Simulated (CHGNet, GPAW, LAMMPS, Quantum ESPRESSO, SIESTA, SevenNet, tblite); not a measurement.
## GPAW runs on amorphous Ge (75 atoms)

How do the settings of GPAW change the result for amorphous Ge (75 atoms)? A plane-wave run serves as the yardstick.

Main program and level: GPAW 26.7.0; the method is named at each step.

### Step 1. Starting point

The cell holds 75 atoms: 75 Ge. Cell: a = 12.122 Å, b = 12.122 Å, c = 12.122 Å, α = 90.0°, β = 90.0°, γ = 90.0°. 75 atoms (75 Ge) placed at random at 5.08 g/cm³, melted at 3500 K for 10 ps at fixed volume with the Tersoff potential (Tersoff, Phys. Rev. B 39, 5566 (1989)). Quenched from 3500 K to 700 K at 20 K/ps and fixed volume, held 5 ps.

The yardstick, on the same geometry:

| Item | Value |
| --- | --- |
| method | Kohn-Sham DFT, PBE, SSSP efficiency 1.3.0 pseudopotentials, plane waves (Quantum ESPRESSO 7.5); sssp-pbe-1.3.0-efficiency, cutoffs 45/360 Ry, Γ point |
| r.m.s. force component | 0.55 eV/Å |
| longest force | 1.906 eV/Å |
| pressure | 1.698 GPa |
| time | 5.9 min on 4 MPI ranks of Arm Neoverse V2, shared host |
| CPU time | 24 min |

### Step 2. PBE, LCAO dzp, h 0.2 Å

Method: Kohn-Sham DFT, PBE, PAW, atomic orbitals (dzp).

run.py reads:

```python
import numpy as np
from ase.io import read
from gpaw import GPAW, FermiDirac

atoms = read("structure.xyz")
atoms.calc = GPAW(
    mode="lcao",
    basis="dzp",
    h=0.2,
    xc="PBE",
    kpts={"size": (1, 1, 1), "gamma": True},
    occupations=FermiDirac(0.05),
    maxiter=200,
    symmetry={"point_group": False},
    txt="gpaw.txt",
)
energy = atoms.get_potential_energy(force_consistent=True)
forces = atoms.get_forces()
print(f"energy {energy:.6f} eV")
print("forces (eV/A)")
for i, (a, f) in enumerate(zip(atoms, forces)):
    print(f"{i:4d} {a.symbol:2s} {f[0]:10.5f} {f[1]:10.5f} {f[2]:10.5f}")
print(f"Fermi level {atoms.calc.get_fermi_level():.4f} eV")
for k in range(len(atoms.calc.get_ibz_k_points())):
    for s in range(atoms.calc.get_number_of_spins()):
        e = atoms.calc.get_eigenvalues(kpt=k, spin=s)
        n = np.searchsorted(e, atoms.calc.get_fermi_level())
        print(f"k {k} spin {s} levels about the Fermi level:", np.round(e[max(n - 6, 0):n], 4).tolist(), "|", np.round(e[n:n + 6], 4).tolist())
```

structure.xyz reads:

```xyz
75
Lattice="12.12210 0.00000 0.00000 0.00000 12.12210 0.00000 0.00000 0.00000 12.12210" Properties=species:S:1:pos:R:3 pbc="T T T"
Ge 9.53803 9.85102 3.09441
Ge 10.96832 2.89597 5.63896
Ge 7.95028 0.98735 11.11063
Ge 10.24669 12.03906 1.45441
Ge 8.70767 1.67952 7.73960
Ge 3.80755 5.46937 0.99316
Ge 8.81083 11.13088 9.84024
Ge 6.74498 7.44212 5.29954
Ge 5.04061 0.64005 0.94237
Ge 7.58504 1.50363 3.66451
Ge 3.88756 4.87114 3.47092
Ge 1.90038 9.77744 0.92067
Ge 10.95826 2.30817 0.80345
Ge 11.98464 5.06340 8.81374
Ge 5.52525 0.83485 4.93624
Ge 8.04495 4.09412 7.83039
Ge 2.73766 9.35656 7.10767
Ge 3.72924 8.54657 3.63796
Ge 5.79000 7.27096 10.18523
Ge 3.76658 0.75315 3.17066
Ge 4.53415 10.35252 0.35203
Ge 4.22176 5.55253 9.08551
Ge 10.25130 9.26056 6.76086
Ge 1.36665 11.43381 6.85093
Ge 1.83698 7.41376 0.49725
Ge 10.97923 1.26979 9.05703
Ge 5.68684 5.20450 4.96206
Ge 4.96945 9.10539 5.64393
Ge 0.57544 1.47017 10.98190
Ge 6.41332 0.81315 8.95435
Ge 1.63842 8.23369 10.17868
Ge 0.11019 2.93488 7.68650
Ge 10.51180 6.58521 4.41305
Ge 9.63513 2.68129 10.79521
Ge 9.34432 8.83253 11.15379
Ge 7.98955 8.28776 7.35593
Ge 1.43295 7.36587 6.21209
Ge 5.51750 4.32529 7.30708
Ge 12.00694 5.70042 0.52125
Ge 0.09734 11.16276 12.03894
Ge 2.49024 1.62072 7.59159
Ge 11.27525 10.92601 8.50499
Ge 8.80658 10.59593 5.33663
Ge 9.88181 6.27755 11.90790
Ge 11.09912 6.65140 7.00160
Ge 5.04073 1.89468 6.98972
Ge 2.47776 2.78905 3.59735
Ge 11.19646 0.55701 3.61505
Ge 9.38105 0.96953 5.37748
Ge 8.11526 5.67169 1.68631
Ge 1.05377 4.03339 11.10748
Ge 2.12343 6.52339 3.96332
Ge 0.73872 11.04360 4.50251
Ge 6.76413 10.48307 8.33891
Ge 8.53760 7.48928 3.30958
Ge 5.99595 6.47744 0.38973
[... 15 atom lines left out ...]
Ge 5.56477 8.55214 1.68218
Ge 5.21408 9.66071 10.27275
Ge 7.60298 4.13339 3.80101
Ge 9.46615 4.79926 5.77885
```

The run is started by

```sh
$ OMP_NUM_THREADS=1 python run.py > output.txt
```

What it wrote:

```text
energy -306.247524 eV
forces (eV/A)
   0 Ge    0.54976   -0.06657   -0.17297
   1 Ge    0.76296    0.39201   -0.66620
   2 Ge   -0.23325    0.53207   -1.25168
   3 Ge   -0.02115   -0.81115   -0.83425
   4 Ge   -0.23384   -0.61462    1.00732
   5 Ge   -0.10820    0.29359   -0.58174
   6 Ge   -0.02452   -0.51773   -0.51102
   7 Ge    0.70441    0.04365   -0.25236
   8 Ge    0.00780   -0.17877   -0.01836
   9 Ge    0.02345    0.61918   -0.18404
  10 Ge   -1.21730   -0.45806   -0.67877
  11 Ge    0.69714    1.44882   -0.26856
  12 Ge    0.46217    0.87451   -0.03765
  13 Ge   -0.36836   -0.49457    1.29458
  14 Ge    0.15071    0.49698   -1.21738
  15 Ge   -0.52519    0.01959   -0.88490
  16 Ge    0.76752   -0.13815   -0.71592
  17 Ge    0.43271   -0.27154   -0.55129
  18 Ge   -0.02035   -0.59453   -0.09628
  19 Ge    0.06733   -0.48626   -0.31015
  20 Ge   -1.01936    0.24206    0.35545
  21 Ge    0.44251    0.13522    0.14041
  22 Ge    0.19334    0.35736    1.51754
  23 Ge   -0.10204    0.71937    0.30029
[...]
67 Ge    0.40256   -0.72743    0.14213
  68 Ge   -0.22082   -0.31883    1.03734
  69 Ge    0.68997    0.02148    0.31041
  70 Ge   -0.13201    0.03952   -0.15930
  71 Ge   -0.09555    0.20295    0.40614
  72 Ge    0.21767    0.17990   -1.12431
  73 Ge    0.75131   -0.23537   -0.11330
  74 Ge   -1.34768   -0.62011   -0.07795
Fermi level 5.3180 eV
k 0 spin 0 levels about the Fermi level: [4.8357, 4.9504, 5.055, 5.1237, 5.1604, 5.2599] | [5.3915, 5.435, 5.5063, 5.5843, 5.6162, 5.7403]
```

gpaw.txt:

```text
Input parameters:
  mode=LCAO(),
  basis={'default': 'dzp'},
  h=0.2,
  kpts=MonkhorstPack(size=(1, 1, 1), gamma=True),
  maxiter=200,
  occupations=Occupations(name='fermi-dirac', width=0.05, fixmagmom=False),
  symmetry=Symmetry(point_group=False),
  xc=XC(name='PBE')
Unit cell  # Å
| periodic |         x |         y |         z |   lengths |    angles |
|----------|-----------|-----------|-----------|-----------|-----------|
|      yes | 12.122100 |  0.000000 |  0.000000 | 12.122100 | 90.000000 |
|      yes |  0.000000 | 12.122100 |  0.000000 | 12.122100 | 90.000000 |
|      yes |  0.000000 |  0.000000 | 12.122100 | 12.122100 | 90.000000 |
Number of symmetries: 1
Symmetry operations  # r_c * U_cc + t_c -> r_c
|   | kind |            matrix            |
|---|------|------------------------------|
| 0 |  E   |  1, 0, 0,  0, 1, 0,  0, 0, 1 |
BZ-sampling:
  Number of BZ points: 1
  Number of IBZ points: 1
  Monkhorst-Pack size: [1, 1, 1]
  Monkhorst-Pack shift: [0, 0, 0]
[... lines left out ...]
  Fermi-Dirac:
[... lines left out ...]
xc functional:
  name: PBE with 2 nearest neighbor stencil
interpolation: tri-quintic # 5. degree polynomial
convergence criteria:
- Maximum [total energy] change in last 3 cyles: 0.0005 eV / valence electron
- Maximum integral of absolute [dens]ity change: 0.0001 electrons / valence electron
- Maximum integral of absolute [eigenst]ate change: 4e-08 eV^2 / valence electron
maximum number of iterations: 200
SCF iterations
|iter     |      energy | eigst |  dens |
|---------|-------------|-------|-------|
|iter:   1| -306.722304 |      c|       |
|iter:   2| -306.576418 |      c| -1.09 |
|iter:   3| -313.133522 |      c| -1.12 |
|iter:   4| -315.994916 |      c| -1.19 |
|iter:   5| -306.683984 |      c| -1.09 |
|iter:   6| -306.331817 |      c| -1.75 |
|iter:   7| -306.240306 |      c| -1.96 |
|iter:   8| -306.177265 |      c| -2.14 |
|iter:   9| -306.171220c|      c| -2.40 |
|iter:  10| -306.164497c|      c| -2.52 |
|iter:  11| -306.160119c|      c| -2.65 |
[...]
|iter:  15| -306.157734c|      c| -3.85 |
|iter:  16| -306.157647c|      c| -3.96 |
|iter:  17| -306.157729c|      c| -4.18c|
Converged in 17 steps
Energy contributions relative to reference atoms: (reference = -4282322.838938)
Energy contributions:
  Kinetic:        1049.251067
  Coulomb:        -949.163347
  Zero:              0.554439
  External:          0.000000
  Xc:             -406.710092
  Entropy:          -0.179591
  Spinorbit:         0.000000
  ----------------------------
  Free energy:    -306.247524
  Extrapolated:   -306.157729
dipole moment: (27.705300, -33.043775, -16.496590)  # |e|*Ang
Fermi level: 5.318
Eigenvalues  # (at kpt = [0.000, 0.000, 0.000])
| band index |      eig [eV] | occ [0-2] |
|------------|---------------|-----------|
|          0 |        -7.248 |     2.000 |
|        ... |               |           |
|        142 |         4.757 |     2.000 |
|        143 |         4.765 |     2.000 |
[...]
|        157 |         5.959 |     0.000 |
|        ... |               |           |
|        183 |         7.571 |     0.000 |
Gap: 0.132 eV
Transition (v -> c):
  (s=0, k=0, n=149, [0.00, 0.00, 0.00]) -> (s=0, k=0, n=150, [0.00, 0.00, 0.00])
No difference between direct/indirect transitions
```

Banners, paths, timers and routine set-up lines are dropped from the logs unmarked, and long logs keep their key lines alone; longer cuts are marked.

Against the reference:

| Property | Result |
| --- | --- |
| r.m.s. force component | 0.6006 eV/Å |
| r.m.s. difference of force components | 64.33 meV/Å |
| longest difference of force vectors | 191.2 meV/Å |
| force difference over r.m.s. force | 11.7 % |
| slope of forces against the reference's | 1.089 |
| correlation of force components | 0.9976 |

A closer look about Ge74, picked at random: 14 atoms, nearest first, numbered in the order of the input, with positions taken from that point.

```tsv
atom	x	y	z	distance (Å)	bonds	Fx	Fy	Fz (eV/Å)
Ge74	0.00	0.00	0.00	0.00	4	0.75	-0.24	-0.11
Ge27	-1.92	1.07	1.16	2.48	4	0.88	0.02	1.01
Ge10	-0.02	-2.63	-0.14	2.63	4	0.02	0.62	-0.18
Ge50	0.51	1.54	-2.11	2.66	4	-0.03	-0.13	-0.38
Ge75	1.86	0.67	1.98	2.80	5	-1.35	-0.62	-0.08
Ge55	0.93	3.36	-0.49	3.52	4	-1.12	0.36	0.33
Ge8	-0.86	3.31	1.50	3.73	4	0.70	0.04	-0.25
Ge11	-3.72	0.74	-0.33	3.80	4	-1.22	-0.46	-0.68
Ge33	2.91	2.45	0.61	3.85	5	0.78	-0.02	-0.82
Ge49	1.78	-3.16	1.58	3.96	5	-0.37	-0.35	-0.66
Ge2	3.37	-1.24	1.84	4.03	4	0.76	0.39	-0.67
Ge16	0.44	-0.04	4.03	4.05	4	-0.53	0.02	-0.88
Ge15	-2.08	-3.30	1.14	4.06	4	0.15	0.50	-1.22
Ge38	-2.09	0.19	3.51	4.08	4	0.32	-0.24	-0.21
```

Atoms are counted from 1 here, from 0 in the log.

Forces lie 12 % from the reference's.

### Step 3. PBE, LCAO szp(dzp), h 0.2 Å

Method: Kohn-Sham DFT, PBE, PAW, atomic orbitals (szp(dzp)).

Changes to run.py since step 2:

```diff
@@ -7,3 +7,3 @@
     mode="lcao",
-    basis="dzp",
+    basis="szp(dzp)",
     h=0.2,
```

structure.xyz is that of step 2.

What it wrote:

```text
energy -295.670486 eV
forces (eV/A)
   0 Ge    0.69787   -0.09067   -0.23046
   1 Ge    0.84637    0.46805   -0.73790
   2 Ge   -0.30642    0.57457   -1.39926
   3 Ge   -0.06528   -0.89750   -0.98914
   4 Ge   -0.31468   -0.74920    1.08950
   5 Ge   -0.29310    0.31451   -0.63587
[...]
72 Ge    0.37722    0.32191   -1.18999
  73 Ge    0.91745   -0.32996   -0.13267
  74 Ge   -1.56514   -0.61472   -0.06726
Fermi level 5.1817 eV
k 0 spin 0 levels about the Fermi level: [4.6826, 4.8073, 4.9178, 4.9839, 5.0186, 5.1227] | [5.2493, 5.3207, 5.3607, 5.4596, 5.5049, 5.6024]
```

gpaw.txt:

```text
Input parameters:
  mode=LCAO(),
  basis={'default': 'szp(dzp)'},
  h=0.2,
  kpts=MonkhorstPack(size=(1, 1, 1), gamma=True),
  maxiter=200,
  occupations=Occupations(name='fermi-dirac', width=0.05, fixmagmom=False),
[... lines left out ...]
  Fermi-Dirac:
[... lines left out ...]
convergence criteria:
- Maximum [total energy] change in last 3 cyles: 0.0005 eV / valence electron
[... lines left out ...]
Converged in 17 steps
[... lines left out ...]
  Free energy:    -295.670486
[... lines left out ...]
Fermi level: 5.182
[... lines left out ...]
|        ... |               |           |
|        183 |         7.608 |     0.000 |
Gap: 0.127 eV
Transition (v -> c):
  (s=0, k=0, n=149, [0.00, 0.00, 0.00]) -> (s=0, k=0, n=150, [0.00, 0.00, 0.00])
No difference between direct/indirect transitions
```

Compared with the plane-wave run:

* r.m.s. force component: 0.6824 eV/Å
* r.m.s. difference of force components: 169.2 meV/Å
* longest difference of force vectors: 482.7 meV/Å
* force difference over r.m.s. force: 30.76 %
* slope of forces against the reference's: 1.222
* correlation of force components: 0.9852

This is a coarse setting, run to see what it loses.

Against the first run (12 %), the force difference from the reference is 31 %, with 675 basis functions against 975: the smaller basis costs accuracy.

### Step 4. PBE, LCAO sz(dzp), h 0.2 Å

Method: Kohn-Sham DFT, PBE, PAW, atomic orbitals (sz(dzp)).

Changes to run.py since step 3:

```diff
@@ -7,3 +7,3 @@
     mode="lcao",
-    basis="szp(dzp)",
+    basis="sz(dzp)",
     h=0.2,
```

structure.xyz is that of step 3.

What it wrote:

```text
energy -286.757347 eV
forces (eV/A)
   0 Ge    0.68799   -0.16332   -0.24985
   1 Ge    0.93445    0.61910   -0.72981
   2 Ge   -0.33296    0.64329   -1.43466
   3 Ge    0.00894   -0.94908   -1.00190
   4 Ge   -0.41037   -0.85168    1.05803
   5 Ge   -0.29310    0.29862   -0.68993
[...]
72 Ge    0.38696    0.33897   -1.33874
  73 Ge    1.00773   -0.43427   -0.14510
  74 Ge   -1.72698   -0.71679   -0.13333
Fermi level 5.2622 eV
k 0 spin 0 levels about the Fermi level: [4.7367, 4.8734, 4.9924, 5.0564, 5.0995, 5.2004] | [5.3274, 5.4261, 5.4366, 5.5551, 5.6134, 5.695]
```

gpaw.txt:

```text
Input parameters:
  mode=LCAO(),
  basis={'default': 'sz(dzp)'},
  h=0.2,
  kpts=MonkhorstPack(size=(1, 1, 1), gamma=True),
  maxiter=200,
  occupations=Occupations(name='fermi-dirac', width=0.05, fixmagmom=False),
[... lines left out ...]
  Fermi-Dirac:
[... lines left out ...]
convergence criteria:
- Maximum [total energy] change in last 3 cyles: 0.0005 eV / valence electron
[... lines left out ...]
Converged in 16 steps
[... lines left out ...]
  Free energy:    -286.757347
[... lines left out ...]
Fermi level: 5.262
[... lines left out ...]
|        ... |               |           |
|        183 |         7.902 |     0.000 |
Gap: 0.127 eV
Transition (v -> c):
  (s=0, k=0, n=149, [0.00, 0.00, 0.00]) -> (s=0, k=0, n=150, [0.00, 0.00, 0.00])
No difference between direct/indirect transitions
```

Compared with the plane-wave run:

```
r.m.s. force component                  : 0.745 eV/Å
r.m.s. difference of force components   : 235.2 meV/Å
longest difference of force vectors     : 680.7 meV/Å
force difference over r.m.s. force      : 42.77 %
slope of forces against the reference's : 1.326
correlation of force components         : 0.9789
```

This is a coarse setting, run to see what it loses.

Against the first run (12 %), the force difference from the reference is 43 %, with 300 basis functions against 975: the smaller basis costs accuracy.

### Step 5. PBE, LCAO dzp, h 0.2 Å, other mixer settings

Method: Kohn-Sham DFT, PBE, PAW, atomic orbitals (dzp).

Changes to run.py since step 4:

```diff
@@ -2,3 +2,3 @@
 from ase.io import read
-from gpaw import GPAW, FermiDirac
+from gpaw import GPAW, FermiDirac, Mixer
 
@@ -7,3 +7,3 @@
     mode="lcao",
-    basis="sz(dzp)",
+    basis="dzp",
     h=0.2,
@@ -12,2 +12,3 @@
     occupations=FermiDirac(0.05),
+    mixer=Mixer(0.03, 7, 100),
     maxiter=200,
```

structure.xyz is that of step 4.

What it wrote:

```text
energy -306.247524 eV
forces (eV/A)
   0 Ge    0.54956   -0.06683   -0.17398
   1 Ge    0.76254    0.39159   -0.66528
   2 Ge   -0.23157    0.53035   -1.25086
   3 Ge   -0.02144   -0.81275   -0.83506
   4 Ge   -0.23551   -0.61297    1.00339
   5 Ge   -0.10970    0.29378   -0.58155
   6 Ge   -0.02341   -0.51445   -0.51016
   7 Ge    0.70369    0.04284   -0.25337
   8 Ge    0.00576   -0.17919   -0.01761
   9 Ge    0.02106    0.61820   -0.18203
  10 Ge   -1.21777   -0.45886   -0.67784
  11 Ge    0.69632    1.44876   -0.26738
  12 Ge    0.46311    0.87522   -0.03710
  13 Ge   -0.36920   -0.49415    1.29376
  14 Ge    0.15132    0.49539   -1.21703
  15 Ge   -0.52545    0.01938   -0.88665
  16 Ge    0.76814   -0.13713   -0.71589
  17 Ge    0.43436   -0.27074   -0.55301
  18 Ge   -0.02103   -0.59395   -0.09411
  19 Ge    0.06716   -0.48805   -0.31062
  20 Ge   -1.01982    0.24213    0.35710
  21 Ge    0.44130    0.13536    0.14093
  22 Ge    0.19341    0.35663    1.51757
  23 Ge   -0.09981    0.71916    0.30026
[...]
67 Ge    0.40217   -0.72880    0.14171
  68 Ge   -0.22117   -0.31898    1.03699
  69 Ge    0.68910    0.02280    0.31072
  70 Ge   -0.13341    0.04062   -0.15910
  71 Ge   -0.09492    0.20305    0.40802
  72 Ge    0.21628    0.18008   -1.12319
  73 Ge    0.75090   -0.23621   -0.11141
  74 Ge   -1.34730   -0.61831   -0.07890
Fermi level 5.3180 eV
k 0 spin 0 levels about the Fermi level: [4.8356, 4.9503, 5.0549, 5.1236, 5.1603, 5.2599] | [5.3914, 5.4349, 5.5062, 5.5842, 5.6161, 5.7402]
```

gpaw.txt:

```text
Input parameters:
  mode=LCAO(),
  basis={'default': 'dzp'},
  h=0.2,
  kpts=MonkhorstPack(size=(1, 1, 1), gamma=True),
  maxiter=200,
  mixer=Pulay(name='pulay', nmaxold=7, beta=0.03, weight=100, sigma=0.015, g_ss=None),
  occupations=Occupations(name='fermi-dirac', width=0.05, fixmagmom=False),
  symmetry=Symmetry(point_group=False),
  xc=XC(name='PBE')
Unit cell  # Å
[... lines left out ...]
  Fermi-Dirac:
[... lines left out ...]
convergence criteria:
- Maximum [total energy] change in last 3 cyles: 0.0005 eV / valence electron
[... lines left out ...]
Converged in 20 steps
[... lines left out ...]
  Free energy:    -306.247524
  Extrapolated:   -306.157709
dipole moment: (27.705301, -33.045414, -16.494890)  # |e|*Ang
Fermi level: 5.318
Eigenvalues  # (at kpt = [0.000, 0.000, 0.000])
| band index |      eig [eV] | occ [0-2] |
|------------|---------------|-----------|
|          0 |        -7.248 |     2.000 |
|        ... |               |           |
|        142 |         4.757 |     2.000 |
|        143 |         4.765 |     2.000 |
[...]
|        157 |         5.959 |     0.000 |
|        ... |               |           |
|        183 |         7.571 |     0.000 |
Gap: 0.132 eV
Transition (v -> c):
  (s=0, k=0, n=149, [0.00, 0.00, 0.00]) -> (s=0, k=0, n=150, [0.00, 0.00, 0.00])
No difference between direct/indirect transitions
```

Compared with the plane-wave run:

| Property | Result |
| --- | --- |
| r.m.s. force component | 0.6004 eV/Å |
| r.m.s. difference of force components | 64.16 meV/Å |
| longest difference of force vectors | 189.9 meV/Å |
| force difference over r.m.s. force | 11.67 % |
| slope of forces against the reference's | 1.089 |
| correlation of force components | 0.9976 |
| energy less the same-level run's | 0 meV/atom |
| r.m.s. force difference from the same-level run | 1.211 meV/Å |

Against the first run (12 %), the force difference from the reference is 12 %: another solver or mixer reaches the same state.

(Part 1 of 2 ends here.)

[Also dropped from logs without a mark: logging warnings of Python, and SIESTA's first energy breakdown and zero terms.]

[Logs are printed without paths, hosts, clocks, repeated set-up lines and the standing remarks that a program may print on its own settings, such as how far it seeks lower states.]

[Hosts, paths, dates, database ids (printed as entryN), source tags and the programs' standing remarks are cut or masked in the printed files.]
